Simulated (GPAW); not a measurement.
# The Al K excitation threshold of Al2ZnSe4 (I-4) under uniform strain

For each volume the threshold was computed as E(hole) − E(ground) plus the lowest empty eigenvalue of the hole cell (GPAW, LDA, 7-atom cell, total energies on 4×4×4 k points, the eigenvalue on 5×5×5, hole spin-paired). The values are raw, 14 eV above the value with the free atom's term for the hole's spin taken off; only their change is used. The threshold is the spectrum's zero, where absorption may be weak, not the visible edge.

| volume | ln(V/V₀) | threshold (eV) |
| --- | --- | --- |
| V × 0.97 | -0.03046 | 1565.016 |
| V × 1 | +0.00000 | 1564.942 |
| V × 1.03 | +0.02956 | ? |
| V × 1.06 | +0.05827 | 1564.813 |

**Question.** Fit a straight line in ln(V/V₀), give its slope, and predict the threshold at V × 1.03.

The means of the given rows are x̄ = +0.00927 and Ē = 1564.924 eV. Σ(x − x̄)(E − Ē) = -0.009261 and Σ(x − x̄)² = 0.004065, so the slope is -2.28 eV, and the line passes the given rows within 0.003 eV. At x = +0.02956 it gives 1564.924 + (-2.28) × (+0.02029) = 1564.877 eV. The run gives 1564.874 eV, a miss of +0.003 eV over a total move of -0.203 eV. The slope is the clamped-ion volume deformation potential of the lowest empty level of the hole cell on this mesh (the hole may pull it below the band edge) against the Al 1s level, with the hole's relaxation included: the threshold falls by 0.023 eV for 1 % of expansion. The charged cell's image error also scales with the cell's size and isn't taken out.

Wall times in the study that this comes from, which may hold more runs than are used here (GPAW, LDA, Al2ZnSe4, 7 atoms, cutoff 430 eV), all on 4 MPI ranks of Arm Neoverse V1, shared host:

| run | k-mesh | spectrum's k-mesh | empty bands | core hole | wall time |
| --- | --- | --- | --- | --- | --- |
| SCF | 6×6×6 | – | – | – | 35 s |
| core-level spectrum | 4×4×4 | 5×5×5 | 101 | FCH | 73 s |
| core-level spectrum | 4×4×4 | 5×5×5 | 98 | FCH | 45 s |
| core-level spectrum | 4×4×4 | 5×5×5 | 104 | FCH | 2.4 min |
| core-level spectrum | 4×4×4 | 5×5×5 | 107 | FCH | 85 s |

[Hosts, paths, dates, database ids (printed as entryN), source tags and the programs' standing remarks are cut or masked in the printed files.]

[Lists of maxima count a maximum above −3 eV only where it reaches 4 % of the highest in the window and stands out from its surroundings by 2 % of it (1.5 % where it reaches 55 %); shoulders and weaker maxima are passed over, and of the rest the first, up to two pre-edge ones and the few strongest are named.]
